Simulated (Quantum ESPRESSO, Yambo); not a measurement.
# TePb (Fm-3m): G0W0 with Yambo, start to end, part 3 of 3

How does a plane-wave GW calculation on TePb (Fm-3m) run from the first input to the gap?

Quantum ESPRESSO 7.5 and Yambo 5.3.0; PBE and many-body steps on it, plane waves. Known limits of the many-body steps: not at the basis limit; model gap, bands may invert with spin-orbit coupling; no spin-orbit coupling; coarse k mesh.

So far. Step 3 (Bands along the symmetry lines): The gap is 0.738 eV, as in the run before at this level. Step 4 (Empty states on the mesh, 4×4×4 mesh, 176 bands): On this mesh the gap is 0.738 eV.

### Step 6. Screening and self-energy, 4×4×4 mesh, 176 bands, screening to 197.3 eV

Now the one-shot GW correction: screening in the RPA, then the self-energy of the levels asked for.

This step: G0W0 on PBE, plane waves, norm-conserving pseudopotentials.

gw1.in

```
HF_and_locXC
gw0
dyson
ppa
em1d
rim_cut
RandQpts= 1000000
RandGvec= 1 RL
EXXRLvcs= 88 Ry
VXCRLvcs= 352 Ry
Chimod= "HARTREE"
% BndsRnXp
 1 | 176 |
%
NGsBlkXp= 14.5 Ry
% LongDrXp
 1 | 1 | 1 |
%
% GbndRnge
 1 | 176 |
%
DysSolver= "n"
ExtendOut
PPAPntXp= 27.21138 eV
% QPkrange
 1 | 8 | 21 | 29 |
%
```

Run with:

```bash
> OMP_NUM_THREADS=1 mpirun -n 4 yambo -F gw1.in -J gw1 -C gw1 > gw1.log
```

Log:

```text
 Yambo, version 5.3.0

 [02] CORE Variables Setup
 =========================

  [... cell, symmetries and grids as in the set-up ...]

  [02.05] Energies & Occupations
  ==============================

  [X] === General ===
  [X] Electronic Temperature                        :  0.000000  0.000000 [eV K]
  [X] Bosonic    Temperature                        :  0.000000  0.000000 [eV K]
  [X] Finite Temperature mode                       : no
  [X] El. density                                   :  0.68189E+24 [cm-3]
  [X] Fermi Level                                   :  10.58492 [eV]

  [X] === Gaps and Widths ===
  [X] Conduction Band Min                           :  0.737770 [eV]
  [X] Valence Band Max                              :  0.000000 [eV]
  [X] Filled Bands                                  :  23
  [X] Empty Bands                                   :   24  176
  [X] Direct Gap                                    :  0.737770 [eV]
  [X] Direct Gap localized at k                     :  3
  [X] Indirect Gap                                  :  0.737770 [eV]
  [X] Indirect Gap between kpts                     :  3  3
  [X] Last valence band width                       :  2.797112 [eV]
  [X] 1st conduction band width                     :  3.341498 [eV]

 [03] Transferred momenta grid and indexing
 ==========================================

 IBZ Q-points                                      :   8
 BZ  Q-points                                      :   64

 K/Q-points units:
 rlu = crystal or reduced units; cc = cartesian coordinates; iku = interal k-units

 Q [1]          [rlu]:  0.000000  0.000000  0.000000
 Q [2]          [rlu]:  0.12654E-17  0.12654E-17  0.25000
 Q [3]          [rlu]: -0.25308E-17 -0.25308E-17 -0.50000
 Q [4]          [rlu]: -0.72382E-17  0.25000      0.25000
 Q [5]          [rlu]:  0.96551E-17  0.25000      0.50000
 Q [6]          [rlu]: -0.25308E-17  0.25000     -0.25000
 Q [7]          [rlu]:  0.14476E-16 -0.50000     -0.50000
 Q [8]          [rlu]:  0.250000 -0.500000 -0.250000

 [04] Coloumb potential Random Integration (RIM)
 ===============================================

  [04.01] RIM initialization
  ==========================

  * Diagonal components only detected *

  8 x (sBL volume)        :  0.068110 [a.u.]
  sBZ random points       :  1000000
  Points outside the sBZ  :   7987327
  RL volume               :  0.544882 [a.u.]
  Integrated volume       :  0.545746 [a.u.]

  [04.02] RIM integrals
  =====================

  Gamma point sphere radius             :  0.074078 [a.u.]
  Points outside the sphere             :   799513
  [Int_sBZ(q=0) 1/q^2]*(Vol_sBZ)^(-1/3) =:  7.764325
                                 should be <:  7.795600

  Summary of Coulomb integrals for non-metallic bands |Q|[au] RIM/Bare

  Q [1] 0.100000E-4 0.995988 * Q [2] 0.222800 1.066458
  Q [4] 0.257267 1.065091 * Q [6] 0.363830 1.027253
  Q [5] 0.426629 1.020682 * Q [3] 0.445599 1.017918
  Q [7] 0.514534 1.014689 * Q [8] 0.575266 1.011759

 [05] Dipoles
 ============

  [05.01] Setup: observables and procedures
  =========================================

  [WARNING] [x,Vnl] slows the Dipoles computation. To neglect it rename the ns.kb_pp file

 [06] Dynamic Dielectric Matrix (PPA)
 ====================================

 [WR./gw1//ndb.pp]---------------------------------------------------------------
  Brillouin Zone Q/K grids (IBZ/BZ)                :    8   64    8   64
  RL vectors                                       :   7631 [WF]
  Coulomb cutoff potential                         : none
  Electronic Temperature                           :  0.000000 [K]
  Bosonic    Temperature                           :  0.000000 [K]
  PPA    diel. fun.  energies                      : Perdew, Burke & Ernzerhof(X)+Perdew, Burke & Ernzerhof(C)
  wavefunctions                                    : Perdew, Burke & Ernzerhof(X)+Perdew, Burke & Ernzerhof(C)
  Global Gauge                                     : length
  X matrix size                                    :   459
  X band range                                     :    1  176
  X e/h energy range                               : -1.000000 -1.000000 [eV]
  X Time ordering                                  : R
  X Hxc Kernel                                     : HARTREE
  X Drude frequency                                :  0.000000  0.000000
  X poles                                          :  100.0000 [o/o]
  RL vectors in the sum                            :   7631
  [r,Vnl] included                                 : yes
  Field direction                                  :  0.577350E-5  0.577350E-5  0.577350E-5
  BZ energy Double Grid                            : no
  BZ energy DbGd points                            : 0
  BZ Q point size factor                           : -1.000000
  X Optical Averaged directions                    : none

 [07] Local Exchange-Correlation + Non-Local Fock
 ================================================

 [VXC] Plane waves :   50701
 [EXS] Plane waves :   6423

 QP @ state[ 1 ] K range:   1   8
 QP @ state[ 1 ] b range:  21  29

 [xc] Functional : Perdew, Burke & Ernzerhof(X)+Perdew, Burke & Ernzerhof(C)
 [xc] LIBXC used to calculate xc functional
  PP Number of Atomic Species                      :  2
  NLCC RL compoments                               :   50701
  PP Number of Atomic Species                      :  2
  NLCC RL compoments                               :   50701

 [xc] E_xc :  -36.33993 [Ha]
      E_xc :  -72.67985 [Ry]

  Local XC kind (lXC) : Perdew, Burke & Ernzerhof(X)+Perdew, Burke & Ernzerhof(C)
  Non-Local XC kind (nlXC) : Hartree-Fock

  Corrections @ K [1] :  [eV]
 <21|nlXC|21> = -14.26992  0.20388E-16 <21|lXC|21> = -12.32322  0.000000
 <22|nlXC|22> = -14.26993 -0.49603E-17 <22|lXC|22> = -12.32322  0.000000
 <23|nlXC|23> = -14.26995 -0.36532E-17 <23|lXC|23> = -12.32322  0.000000
 <24|nlXC|24> = -7.100795  0.28495E-17 <24|lXC|24> = -11.61031  0.000000
 <25|nlXC|25> = -7.101367 -0.99421E-18 <25|lXC|25> = -11.61031  0.000000
 <26|nlXC|26> = -7.100922 -0.61069E-18 <26|lXC|26> = -11.61031  0.000000
 <27|nlXC|27> = -4.885693 -0.36254E-17 <27|lXC|27> = -9.147237  0.000000
 <28|nlXC|28> = -4.885496  0.56751E-19 <28|lXC|28> = -9.147238  0.000000
 <29|nlXC|29> = -4.885384  0.10973E-17 <29|lXC|29> = -9.147237  0.000000

  Corrections @ K [2] :  [eV]
 <21|nlXC|21> = -14.18412  0.10850E-17 <21|lXC|21> = -12.39458  0.000000
[...]
Corrections @ K [3] :  [eV]
[...]
Corrections @ K [4] :  [eV]
[...]
Corrections @ K [5] :  [eV]
[...]
[... 2 further k-points ...]
  Corrections @ K [8] :  [eV]
[...]
<25|nlXC|25> = -6.337582  0.25564E-17 <25|lXC|25> = -10.80933 -0.94408E-16
 <26|nlXC|26> = -6.338054 -0.83852E-18 <26|lXC|26> = -10.80933  0.000000
 <27|nlXC|27> = -6.076361 -0.11517E-17 <27|lXC|27> = -11.15325 -0.29503E-17
 <28|nlXC|28> = -6.076341  0.76921E-18 <28|lXC|28> = -11.15325  0.000000
 <29|nlXC|29> = -5.619565 -0.30378E-18 <29|lXC|29> = -11.32466  0.35403E-16

  [07.01] Hartree-Fock occupations report
  =======================================

  [Hartree-Fock] === General ===
  [Hartree-Fock] Electronic Temperature             :  0.000000  0.000000 [eV K]
  [Hartree-Fock] Bosonic    Temperature             :  0.000000  0.000000 [eV K]
  [Hartree-Fock] Finite Temperature mode            : no
  [Hartree-Fock] El. density                        :  0.68189E+24 [cm-3]
  [Hartree-Fock] Fermi Level                        :  10.58492 [eV]

  [Hartree-Fock] === Gaps and Widths ===
  [Hartree-Fock] Conduction Band Min                :  3.868492 [eV]
  [Hartree-Fock] Valence Band Max                   : -0.767787 [eV]
  [Hartree-Fock] Filled Bands                       :  23
  [Hartree-Fock] Empty Bands                        :   24  176
  [Hartree-Fock] Direct Gap                         :  4.636279 [eV]
  [Hartree-Fock] Direct Gap localized at k          :  3
  [Hartree-Fock] Indirect Gap                       :  4.636279 [eV]
  [Hartree-Fock] Indirect Gap between kpts          :  3  3
  [Hartree-Fock] Last valence band width            :  4.632075 [eV]
  [Hartree-Fock] 1st conduction band width          :  4.720292 [eV]

 [08] Dyson equation: Newton solver
 ==================================

  [08.01] G0W0 (W PPA)
  ====================

  [  GW  ] Bands range     :    1  176
  [GW/PPA] G damping       :  0.100000 [eV]

  QP @ state[ 1 ] K range:   1   8
  QP @ state[ 1 ] b range:  21  29

   Sc/G bands                                       :    1  176
   Sc/G damping                                     :  0.100000 ev
   Sc bands terminator                              : no
   Sx RL components                                 :   6423

   QP @ state[ 1 ] K range                          :   1   8
   QP @ state[ 1 ] b range                          :  21  29
   GF energies kind                                 : Perdew, Burke & Ernzerhof(X)+Perdew, Burke & Ernzerhof(C)
   GF WF`s kind                                     : Perdew, Burke & Ernzerhof(X)+Perdew, Burke & Ernzerhof(C)
   Xs energies kind                                 : Perdew, Burke & Ernzerhof(X)+Perdew, Burke & Ernzerhof(C)
   Xs WF`s kind                                     : Perdew, Burke & Ernzerhof(X)+Perdew, Burke & Ernzerhof(C)

 [11] Game Over & Game summary
```

This step gave:

```yaml
g0w0_gap_on_the_mesh: 0.9031 eV
starting_gap_on_the_mesh: 0.7378 eV
k_of_the_valence_top: 0, 0, -0.5
k_of_the_conduction_bottom: 0, 0, -0.5
least_direct_g0w0_gap_on_the_computed_points: 0.9031 eV
z_at_the_valence_top: 0.7973
z_at_the_conduction_bottom: 0.8064
```

The gap on the mesh goes from 0.74 eV to 0.90 eV, a correction of +0.17 eV.

Limits: finite bands, cutoff and mesh; model gap, bands may invert with spin-orbit coupling; no spin-orbit coupling; coarse k mesh. v1 is the top filled band, c1 the lowest empty one. Levels before and after the correction, in eV, zero at the valence-band top of each column:

```
           conduction bottom  valence top
Kohn-Sham               0.74         0.00
     G0W0               0.90         0.00
```

```
                      level  energy (eV)
Kohn-Sham  (0 0 -0.5) v3-v2       -0.888
Kohn-Sham     (0 0 -0.5) v1        0.000
Kohn-Sham     (0 0 -0.5) c1        0.738
Kohn-Sham  (0 0 -0.5) c2-c3        1.276
Kohn-Sham     (0 0 -0.5) c4        8.390
     G0W0  (0 0 -0.5) v3-v2       -1.056
     G0W0     (0 0 -0.5) v1        0.000
     G0W0     (0 0 -0.5) c1        0.903
     G0W0  (0 0 -0.5) c2-c3        1.446
     G0W0     (0 0 -0.5) c4        8.545
```

### Step 7. Where the time went

Times are wall times on the hardware named with each run, good to a factor of about two.

```
                          step    time  memory (GiB)
                  ground state   8.1 s          0.44
bands along the symmetry lines   5.4 s          0.35
      empty states on the mesh    12 s          0.66
```

### Step 8. Summary of results

```yaml
pbe_gap: 0.74 eV, direct
g0w0_gap_on_the_mesh: 0.90 eV
gw_settings: 4×4×4 mesh, 176 bands, screening to 197.3 eV, Godby-Needs plasmon pole
known_limits: not at the basis limit; model gap, bands may invert with spin-orbit coupling; no spin-orbit coupling; coarse k mesh
```

G0W0 moves the gap on the mesh from 0.74 eV to 0.90 eV (+0.17 eV), with Z of 0.80 and 0.81 at the edges. The dearest step here is «screening and self-energy». Against experiment, by G0W0@PBE: the direct gap of 0.90 eV lies +0.71 eV from the measured 0.19 eV (direct, 4 K, quoted 2017); the gap of 0.90 eV lies +0.53 eV from the measured 0.37 eV (transport, 2015); the direct gap of 0.90 eV lies +0.58 eV from the measured 0.32 eV (direct, 300 K, quoted 2017). An exciton line or allowed optical edge lies below the quasiparticle gap by the binding energy; a forbidden edge can push the onset above it. The calculation has static nuclei and no excitons; a measured gap holds zero-point and thermal motion, which in such lone-pair compounds can raise it as well as lower it. With atoms this heavy the missing spin-orbit coupling can matter too. Bands and cutoff are finite, so the gap is not at the basis limit. The miss can reach some tenths of an eV and take either sign; the mesh is an error of its own. The 4×4×4 mesh is coarse for this cell, which bears on the long-range parts of exchange and screening. Where an edge is built on 6p states of lead, bismuth or thallium, scalar-relativistic gaps usually stand too wide, by a few tenths to over one eV. With atoms this heavy and so narrow a gap, spin-orbit coupling can invert the bands. These scalar-relativistic gaps are then model values, not to be set against experiment, and a spin-orbit change taken from DFT can't simply be added.

[Paths, hosts, dates, memory and timing lines, banners, echoed tables and standing remarks are left out of the program output.]

[Logs are printed without paths, hosts, clocks, repeated set-up lines and the standing remarks that a program may print on its own settings, such as how far it seeks lower states.]

[Runs of the session that timed out or met a known fault of the program may be left out.]

[Hosts, paths, dates, database ids (printed as entryN), source tags and the programs' standing remarks are cut or masked in the printed files.]
